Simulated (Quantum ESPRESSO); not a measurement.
## BaF2 (Frankdicksonite): from Born charge to LO-TO splitting

How high does the longitudinal optical mode of BaF2 (Frankdicksonite) lie, given the transverse one, the Born charge and ε∞?

Main program and level: Quantum ESPRESSO 7.5; DFT LDA, scalar-relativistic, plane waves, PseudoDojo norm-conserving pseudopotentials.

### 1. The relaxed structure

The structure is cubic, space group Fm-3m (No. 225). The conventional cell has a = 6.060 Å, b = 6.060 Å, c = 6.060 Å, α = 90.00°, β = 90.00°, γ = 90.00°. Ba has 8 F at 2.62 Å nearest. F has 4 Ba at 2.62 Å nearest. Farther neighbours and most contacts between anions are not listed.

Coordinates:

```cif
data_structure
_symmetry_space_group_name_H-M 'P 1'
_symmetry_Int_Tables_number 1
_cell_length_a 4.2851
_cell_length_b 4.2851
_cell_length_c 4.2851
_cell_angle_alpha 60.000
_cell_angle_beta 60.000
_cell_angle_gamma 60.000
_cell_volume 55.64
loop_
_atom_site_label
_atom_site_type_symbol
_atom_site_fract_x
_atom_site_fract_y
_atom_site_fract_z
_atom_site_occupancy
Ba1 Ba 0.00000 0.00000 0.00000 1
F2 F 0.75000 0.75000 0.75000 1
F3 F 0.25000 0.25000 0.25000 1
```

This is the cell after its relaxation at this level of theory, not the database cell from which that began.

### 2. What the response run gave

A linear-response run on the relaxed cell, with the response to an electric field; only its zone-centre results are used. Cutoff 92 Ry, k mesh 8×8×8.

The program printed:

```text
[banners, grids, parts of the stress and lines that vanish by symmetry left out]
Program PHONON v.7.5
     Reading xml data from directory:

[...]
Exchange-correlation= PW
                           (   1   4   0   0   0   0   0)
[...]
kinetic-energy cut-off    =      92.0000  Ry
     charge density cut-off    =     368.0000  Ry
     convergence threshold     =      1.0E-18
[...]
Exchange-correlation= PW
                           (   1   4   0   0   0   0   0)
[...]
q = (   0.0000000   0.0000000   0.0000000 )
     49 Sym.Ops. (with q -> -q+G )
     G cutoff = 1222.4457  (  44735 G-vectors)     FFT grid: ( 50, 50, 50)
     number of k points=    29
[...]
Mode symmetry, O_h (m-3m)  point group:
[...]
Dielectric constant
[...]
End of electric fields calculation
          Dielectric constant in cartesian axis
          (       2.449200150      -0.000000000       0.000000000 )
          (       0.000000000       2.449200150      -0.000000000 )
          (       0.000000000      -0.000000000       2.449200150 )
          Effective charges (d Force / dE) in cartesian axis without acoustic sum rule applied (asr)
           atom    1  Ba    Mean Z*:        2.61733
      Ex  (        2.61733        0.00000       -0.00000 )
      Ey  (        0.00000        2.61733       -0.00000 )
      Ez  (       -0.00000       -0.00000        2.61733 )
           atom    2  F     Mean Z*:       -1.30882
      Ex  (       -1.30882        0.00000        0.00000 )
      Ey  (        0.00000       -1.30882        0.00000 )
      Ez  (        0.00000        0.00000       -1.30882 )
           atom    3  F     Mean Z*:       -1.30882
      Ex  (       -1.30882        0.00000       -0.00000 )
      Ey  (       -0.00000       -1.30882       -0.00000 )
      Ez  (       -0.00000       -0.00000       -1.30882 )
          Effective charges Sum: Mean:       -0.00030
[...]
Effective charges (d Force / dE) in cartesian axis with asr applied:
           atom    1  Ba    Mean Z*:        2.61744
[...]
atom    2  F     Mean Z*:       -1.30872
[...]
atom    3  F     Mean Z*:       -1.30872
[...]
Representation #   1 modes #   1   2   3
[...]
End of self-consistent calculation
     Convergence has been achieved
     Representation #   2 modes #   4   5   6
[...]
End of self-consistent calculation
     Convergence has been achieved
     Representation #   3 modes #   7   8   9
[...]
End of self-consistent calculation
     Convergence has been achieved
[...]
Dielectric constant in cartesian axis
          (       2.449200150      -0.000000000       0.000000000 )
          (       0.000000000       2.449200150      -0.000000000 )
          (       0.000000000      -0.000000000       2.449200150 )
          Effective charges (d Force / dE) in cartesian axis without acoustic sum rule applied (asr)
           atom    1  Ba    Mean Z*:        2.61733
      Ex  (        2.61733        0.00000       -0.00000 )
      Ey  (        0.00000        2.61733       -0.00000 )
      Ez  (       -0.00000       -0.00000        2.61733 )
           atom    2  F     Mean Z*:       -1.30882
      Ex  (       -1.30882        0.00000        0.00000 )
      Ey  (        0.00000       -1.30882        0.00000 )
      Ez  (        0.00000        0.00000       -1.30882 )
           atom    3  F     Mean Z*:       -1.30882
      Ex  (       -1.30882        0.00000       -0.00000 )
      Ey  (       -0.00000       -1.30882       -0.00000 )
      Ez  (       -0.00000       -0.00000       -1.30882 )
          Effective charges Sum: Mean:       -0.00030
[...]
Effective charges (d Force / dE) in cartesian axis with asr applied:
           atom    1  Ba    Mean Z*:        2.61744
[...]
atom    2  F     Mean Z*:       -1.30872
[...]
atom    3  F     Mean Z*:       -1.30872
[...]
q = (    0.000000000   0.000000000   0.000000000 )
[...]
freq (    1) =      -0.043186 [THz] =      -1.440519 [cm-1]
     freq (    2) =      -0.043186 [THz] =      -1.440519 [cm-1]
     freq (    3) =      -0.043186 [THz] =      -1.440519 [cm-1]
     freq (    4) =       6.060514 [THz] =     202.156992 [cm-1]
     freq (    5) =       6.060514 [THz] =     202.156992 [cm-1]
     freq (    6) =       6.060514 [THz] =     202.156992 [cm-1]
     freq (    7) =       7.755982 [THz] =     258.711726 [cm-1]
     freq (    8) =       7.755982 [THz] =     258.711726 [cm-1]
     freq (    9) =       7.755982 [THz] =     258.711726 [cm-1]
[...]
Mode symmetry, O_h (m-3m)  point group:
     freq (   1-   3) =         -1.4  [cm-1]   --> T_1u G_15  G_4- I
     freq (   4-   6) =        202.2  [cm-1]   --> T_1u G_15  G_4- I
     freq (   7-   9) =        258.7  [cm-1]   --> T_2g G_25' G_5+ R

   JOB DONE.
```

```tsv
quantity	value
cell volume Ω (Å³)	55.636
mass of Ba (u)	137.327
mass of F (u)	18.998
Born charge of Ba, raw (e)	2.617
Born charge of F, raw (e)	-1.309
ε∞	2.449
ω(TO) after the sum rule (cm⁻¹)	202.2
```

### 3. The calculation

The charges must sum to zero over the cell; taking off their mean, 0.000 e, leaves Z* = 2.617 e on Ba. In the polar mode Ba moves against the two F, so the reduced mass is μ = 137.33 × 38.00 / 175.32 = 29.762 u.

A longitudinal wave builds up a field that adds to the restoring force: ω(LO)² = ω(TO)² + 4π Z*² / (μ Ω ε∞), in Hartree atomic units. With μ = 54253 electron masses and Ω = 375.45 bohr³ the second term is 1.7256e-06 Ha², or 83123 cm⁻² (1 Ha = 219474.6 cm⁻¹).

So ω(LO) = √(40877 + 83123) = 352.1 cm⁻¹, and by the Lyddane-Sachs-Teller relation ε₀ = ε∞ (ω(LO)/ω(TO))² = 7.43.

### 4. Check against the program

The analysis program adds the same non-analytic term to the full matrix, here for q along (1 0 0).

The program printed:

```text
[banners, grids, parts of the stress and lines that vanish by symmetry left out]
[banner, memory and clock lines left out]
Program DYNMAT v.7.5

     Reading Dynamical Matrix from file g.dyn
     ...Force constants read
     ...epsilon and Z* read

     Polarizability (A^3 units)
     multiply by 0.674278 for Clausius-Mossotti correction
         6.416145    0.000000    0.000000
        -0.000000    6.416145   -0.000000
         0.000000   -0.000000    6.416145

     IR activities are in (D/A)^2/amu units

# mode   [cm-1]    [THz]      IR
    1      0.00    0.0000    0.0000
    2      0.00    0.0000    0.0000
[...]
8    258.73    7.7566    0.0000
    9    352.14   10.5568    5.3108

[end of the log left out, with the tail of the file of modes that dynmat.x writes under the same name]
```

ε₀ comes from the program's run without a direction of q.

```tsv
quantity	by hand	program
ω(LO) (cm⁻¹)	352.1	352.1
ε₀	7.43	7.43
```

### 5. Results

| Item | Value |
| --- | --- |
| TO mode | 202.2 cm⁻¹ |
| LO mode | 352.1 cm⁻¹ |
| static dielectric constant | 7.430 |

What this shows: The LO mode of BaF2 (Frankdicksonite) lies at 352 cm⁻¹, 150 cm⁻¹ above the TO mode; the formula meets the program within 0.1 cm⁻¹, as it must for a cubic crystal with one polar mode. ω(LO)² − ω(TO)² goes with Z*²/ε∞: an error of 5 % in ε∞ would move the LO mode by 5.7 cm⁻¹, and semilocal functionals tend to overestimate ε∞. These are harmonic values at zero temperature, at the volume of this functional, for the structure held cubic; stability elsewhere in the zone is no part of this calculation.

Wall times in the study that this comes from, which may hold more runs than are used here (LDA, BaF2, 3 atoms, k-mesh 8×8×8, cutoff 92 Ry), on shared hosts:

| program | run | hardware | runs | wall time |
| --- | --- | --- | --- | --- |
| Quantum ESPRESSO's pw.x | SCF | 4 MPI ranks of Arm Neoverse V1 | 1 | 16 s |
| Quantum ESPRESSO's ph.x | phonons by linear response | 4 MPI ranks of Arm Neoverse V1 | 1 | 6.5 min |
| Quantum ESPRESSO's dynmat.x | zone-centre modes, IR and Raman | 1 thread of Arm Neoverse V1 | 2 | 0.46 s each |

Each time is that of one step. Some steps read the files of earlier runs, which need not all be listed here.

[Host names and launcher messages were left out of these logs when they were recorded.]

[Logs are printed without paths, hosts, clocks, repeated set-up lines and the standing remarks that a program may print on its own settings, such as how far it seeks lower states.]

[Hosts, paths, dates, database ids (printed as entryN), source tags and the programs' standing remarks are cut or masked in the printed files.]
